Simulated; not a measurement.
# Charge state +1 of V_C in SiC (F-43m), part 2 of 2

Aim: the structure, spin and electronic states of V_C in SiC (F-43m) with charge +1. The model is a cell of 54 host atoms with 1 C taken out.

Plane-wave PAW DFT, r2SCAN; relaxation and single points of a defect supercell at fixed charge in a uniform background.

So far: The starting structure; Relaxation, r2SCAN.

## (3) Single point

Level of this step: plane-wave PAW DFT, r2SCAN; single point of a charged defect supercell on the structure relaxed with r2SCAN; PAW set soft_1.

This run also reports how far each state near the gap is spread, and the spin density at the nuclei.

Contents of qp1_M1.point/input.yaml:

```yaml
crystal:
  checkpoint: "../qp1_M1.relax.run"
  host: checkpoint
total_charge: 1
basis:
  ecutwfc: 500
  xc_grid: 2
hamiltonian:
  xc: r2scan
  pseudopotentials: { kind: paw, paw: { folder: soft_1 } }
kpoints:
  mp_grid: { grid: [2, 2, 2], shift: [0.5, 0.5, 0.5] }
magnetization:
  spin_polarized: true
  initial_magnetization: 1
  spin_locking: { lock_magnetization: hard }
scf:
  occupations: { method: fixed }
  max_iter: 100
output:
  forces: true
  eigenvalues: true
  charged_corrections:
    epsilon: 7.06
    static_epsilon: 10.43
    defect_position: [0.416667, 0.416667, 0.416667]
  eigenstates: { localisation: true }
  populations: true
  efg: {}
checkpoint:
  read: "../qp1_M1.relax.run"
  write: "../qp1_M1.point.run"
  compress: false
  write_wavefunctions: false
  write_every: 100000
```

Run with:

```
dft run input.yaml --threads 4 --pin off --max-ram 7536MiB --backend cpu --events-out ev --progress --plain --runs-dir out
```

Numbers of over 12 decimals in the logs are rounded to 6 here.

The program printed:

```text
[...]
crystal.checkpoint: the structure is that of <dir>, a `relax` run, at its step 7: its result, under r2scan at a charge of 1 e; 53 atoms read, 0 with a starting moment; crystal.structure_sha256 for this input is
[...]
Crystal: 53 atoms, lattice volume = 558.142 Å³
Basis set: ecut = 500 eV, 14163 PW (Γ), exchange–correlation on 144×144×144 points (8 copies of the dense FFT grid, shifted against one another)
Bands: 159, of which v1, the nominal top of the filled ones, is band 106 counted from 1 (105 counted from 0)
Symmetry: 1 space group operations
[...]
k-points: 4 of 8 (time reversal used)
[...]
Stability of the state it starts from, as read at its close in the collinear treatment: not read, because the mixer in use, unlike msr1, does not test its closes by its own steps (another_mixer); its run was given moments
Starting moments: Σ|m| = 1 μB on 53 of 53 sites; this step starts from the density that it was given
[...]
SCF iter   1: F=—  HF=-23820.324823 eV  |F-HF|=—  |Δ(HF+E_count)|=         —  Δρ=5.02e-7 (↑4.53e-7 ↓5.02e-7)  dr2=4.46e-9  dr2_τ=1.29e-11  dr2_m=4.08e-11  M=1.000 μB ∫|m|=1.114 μB  β_m=1.20  ethr=6.71e-12  ⟨swp⟩=3.5  Hψ=2982  notcnv=0
[...]
SCF iter   2: F=-23820.324823 eV  HF=-23820.324823 eV  |F-HF|=1.48e-9  |Δ(HF+E_count)|=   1.55e-9  Δρ=3.72e-7 (↑3.49e-7 ↓3.72e-7)  dr2=2.53e-9  dr2_τ=7.49e-12  dr2_m=1.49e-11  M=1.000 μB ∫|m|=1.114 μB  ethr=2.11e-12  ⟨swp⟩=3.0  Hψ=2061  notcnv=0
SCF 1 converged in 2 iterations: F = -23820.324823 eV  dr2 = 2.53e-9
[...]
this state was not tested for a lower state beside it, because the mixer in use, unlike msr1, does not test its closes by its own steps (another_mixer; see scf.mixing.algorithm and scf.lower_state_search)
SCF converged after 2 iterations
Magnetization: 1.0000 μB (106.0000 up, 105.0000 down)
Absolute magnetization: 1.1173 μB (∫|ρ↑−ρ↓|, with the PAW one-centre terms)
[...]
Per-site moments (μB) at R_I (Å): [(0.000489674, 0.777593), (0.000823818, 0.775545), (0.00676142, 0.775545), [... 50 left out ...]
Free energy (F): -23820.324823 eV
[...]
Internal energy: -23820.324823 eV  (E = F + TS)
E sigma→0 (E₀):  -23820.324823 eV
Fermi energy:    11.237049 (↑ 11.237049, ↓ 8.988742) eV
[...]
--- Forces (eV/Å), atoms counted from 1 ---
  atom   1  Si     0.00155201     0.00140938     0.00085965
  atom   2  C     -0.00038213    -0.00059855    -0.00060642
  [... 7 atoms left out ...]
  atom  10  C     -0.00305217    -0.00495833    -0.00157409
  [... 5 atoms left out ...]
  atom  16  C      0.00060228    -0.00238132     0.00169480
  [... 5 atoms left out ...]
  atom  22  C     -0.00707180    -0.00223270    -0.00238477
  [... 3 atoms left out ...]
  atom  26  C     -0.00320895    -0.00156193     0.00171321
  atom  27  Si     0.01112334     0.01310679    -0.00683325
  atom  28  Si    -0.00615155     0.00841061     0.01041617
  [... 2 atoms left out ...]
  atom  31  C     -0.00174765     0.00105412    -0.00024597
  atom  32  Si     0.00124913     0.00457194    -0.00954659
  [... 10 atoms left out ...]
  atom  43  C     -0.00356448     0.00103770     0.00089447
  atom  44  Si     0.00511935    -0.01908416     0.00075955
  [... 9 atoms left out ...]
  max |Σ_I F_I| component: 4.54e-3 eV/Å
--- PAW observables at the nuclei: V_zz in 10²¹ V/m², potentials from the cell's mean, atoms counted from 1 ---
  [... 18 lines on atoms farther from the defect left out ...]
  atom  10  C  V_zz =    +0.745891   η = 0.4705   by run symmetry: allowed
            electrostatic potential = -418.165491 V   contact ρ = 865.646822 e/Å³   contact ρ_s (e/Å³): all electrons +0.092809, valence +0.097065
  [... 10 lines on atoms farther from the defect left out ...]
  atom  16  C  V_zz =    +0.838933   η = 0.3252   by run symmetry: allowed
[...]
atom  22  C  V_zz =    +0.755173   η = 0.4672   by run symmetry: allowed
[...]
atom  26  C  V_zz =    +0.741040   η = 0.4709   by run symmetry: allowed
[...]
atom  27  Si V_zz =    +6.011026   η = 0.0078   by run symmetry: allowed
[...]
atom  28  Si V_zz =    +5.462336   η = 0.0095   by run symmetry: allowed
[...]
atom  31  C  V_zz =    +0.838821   η = 0.3246   by run symmetry: allowed
[...]
atom  32  Si V_zz =    +5.501717   η = 0.0138   by run symmetry: allowed
[...]
atom  43  C  V_zz =    +0.839045   η = 0.3308   by run symmetry: allowed
[...]
atom  44  Si V_zz =    +5.487459   η = 0.0096   by run symmetry: allowed
[...]
--- Charged-cell corrections in eV (Makov–Payne, q = +1.000 e, ε = 7.060 of the electrons, 10.430 with the ions) ---
[...]
E_corr1          = +0.357746  (monopole, q²α_M/2εL)
  F Makov-Payne    = n/a  (the rows are of the electrons' constant alone; dft place-levels tells what screens the charge)
[...]
--- Band table (eV; the first three rows and the last of 8) ---
[...]
[... further k-points left out ...]
--- Löwdin populations: 53 sites ---
  site symbol       q [e]    m [muB]
     0     Si      2.9329     0.0003
     1      C      4.9644     0.0016
  [... 7 atoms left out ...]
     9      C      4.9377     0.0090
  [... 5 atoms left out ...]
    15      C      4.9355    -0.0015
  [... 5 atoms left out ...]
    21      C      4.9374     0.0086
  [... 3 atoms left out ...]
    25      C      4.9380     0.0092
    26     Si      3.1560     0.1495
    27     Si      3.1827     0.2052
  [... 2 atoms left out ...]
    30      C      4.9357    -0.0015
    31     Si      3.1816     0.2015
  [... 10 atoms left out ...]
    42      C      4.9354    -0.0016
    43     Si      3.1818     0.2041
  [... 9 atoms left out ...]
  spilling = 0.010154 (of n_electrons = 211.000000)
```

It took 66 s on 4 threads of Intel Xeon Platinum 8175M at 2.50GHz (Skylake/Cascade Lake), shared host; peak memory 2.7 GiB; 4 min of CPU time.

From eigenstates.tsv, first k-point; energies on the run's zero. The participation number counts the atoms that a state is spread over, of 53; bands count from 0.

```
spin  band  energy (eV)  occupation  participation  largest share on  share
down    99        8.335        1.00           37.9               C12   0.04
down   100        8.420        1.00           36.9               C53   0.05
down   101        8.492        1.00           37.0               C49   0.05
down   102        8.492        1.00           37.0               C41   0.04
down   103        8.988        1.00           33.3               C49   0.05
down   104        8.989        1.00           33.3               C18   0.05
down   105       11.674        0.00           10.6              Si27   0.26
down   106       12.060        0.00           35.4              Si32   0.09
down   107       12.062        0.00           35.6              Si28   0.09
down   108       12.294        0.00           45.4              Si27   0.06
down   109       12.432        0.00           20.7              Si32   0.15
  up   100        8.403        1.00           34.7               C53   0.06
  up   101        8.478        1.00           36.7               C49   0.05
  up   102        8.479        1.00           36.7               C41   0.05
  up   103        8.974        1.00           32.8               C49   0.05
  up   104        8.974        1.00           32.8               C18   0.05
  up   105       11.237        1.00            8.4              Si27   0.30
  up   106       11.734        0.00           10.7              Si32   0.25
  up   107       11.737        0.00           10.8              Si28   0.21
  up   108       12.189        0.00           45.4              Si32   0.05
  up   109       12.190        0.00           45.4              Si28   0.05
  up   110       12.238        0.00           47.7              Si27   0.05
```

Löwdin populations of the atoms near the centre, and their excess over far atoms of the same element, which can also hold differences between inequivalent host sites (the log counts sites from 0):

```
atom  distance from the centre (Å)  electrons  excess
Si32                          1.95      3.182   0.247
Si44                          1.95      3.182   0.247
Si28                          1.95      3.183   0.248
Si27                          1.96      3.156   0.221
 C22                          3.07      4.937  -0.026
 C10                          3.07      4.938  -0.026
 C26                          3.07      4.938  -0.026
 C43                          3.08      4.935  -0.028
```

The largest moments in the atoms' spheres: Si28 0.04, Si44 0.04, Si32 0.04, Si27 0.03, C29 0.01, C45 0.01 μB.

Contact couplings A = (2/3) μ0 ge μB gN μN ρs / (2S h), for each element's most abundant magnetic isotope:

```
atom  isotope  distance from the centre (Å)  contact spin density (e/Å³)  A (MHz)
Si28     29Si                          1.95                         1.73   -228.0
Si44     29Si                          1.95                         1.72   -226.6
Si32     29Si                          1.95                         1.71   -224.6
Si27     29Si                          1.96                         1.36   -178.7
 Si7     29Si                          4.75                        0.421    -55.5
 Si3     29Si                          4.75                        0.420    -55.3
Si19     29Si                          4.75                        0.420    -55.3
Si25     29Si                          4.74                        0.290    -38.1
 Si9     29Si                          4.74                        0.289    -38.0
Si21     29Si                          4.75                        0.286    -37.7
```

From the caveats of place-levels on the r2SCAN run of this state at a 2×2×2 shifted mesh, each cut to its opening words:

- charge +1 (1 μB): it parts from the run at its places by a charge that spreads by about 1.3 Å along one vector (1.3 Å or more is wide), by its potential at epsilon 7.06, taken [...]
- charge +1 (1 μB): its alignment with the host at atomic sites is doubtful: the mean over the far sites moves by -0.1442 eV from their farther parts to their nearer, more than [...]
- charge +1 (1 μB): filled levels lie above empty ones at the fixed electron count
- charge +1 (1 μB): flagged: stability check not made

## (4) Results

| Property | Result |
| --- | --- |
| charge | +1 |
| total moment | 1.00 μB, locked in the input |
| energy gained in the first finished relaxation of this state as set up | 1.86 eV, from the randomly displaced start |
| largest displacement from the ideal sites | 0.08 Å |
| atoms nearest to the centre | Si 1.95, Si 1.95, Si 1.95, Si 1.96, C 3.07, C 3.07, C 3.07, C 3.08, C 3.08, C 3.08, C 3.08, C 3.08, C 3.08, C 3.08 Å |
| correction by place-levels, image charge and alignment (r2SCAN) | 0.02 eV |
| states at the filling edge | highest filled above lowest empty |

What this shows: At charge +1 the cell relaxes by 1.86 eV from its start (a figure that depends in part on that start) in its first finished relaxation; after the last one (r2SCAN) atoms stand up to 0.08 Å from the ideal sites. place-levels (r2SCAN) holds charge +1 at 1 μB, and puts (+2/+1) at 1.17 eV and (+1/0) at 1.69 eV above the valence top, with a gap of 1.71 eV. The energy fell by 1.862 eV from the randomly displaced start; against the sites as typed, Si27 ends farthest off, by 0.08 Å, once the mean shift is taken out. Against a neutral run at the same places, place-levels reads the difference in charge as narrow (1.31 Å where it is widest against the cell, wide from 1.31 Å); the carrier so read can be that of either run. Under r2SCAN at a 2×2×2 shifted mesh, the highest filled level lies above the lowest empty one, over k-points or spin channels, which fixed occupations don't describe. What this leaves open: r2SCAN makes the gap too small and tends to spread out bound carriers.

[Logs are printed without paths, hosts, clocks, repeated set-up lines and the standing remarks that a program may print on its own settings, such as how far it seeks lower states.]

[Hosts, paths, dates, database ids (printed as entryN), source tags and the programs' standing remarks are cut or masked in the printed files.]

[A defect's name tells the site on which it was built; relaxed atoms can leave that site.]

[For some hosts the program warned that the k-mesh of the response run may be too coarse for force constants and the static dielectric constant; such warnings are not shown here.]
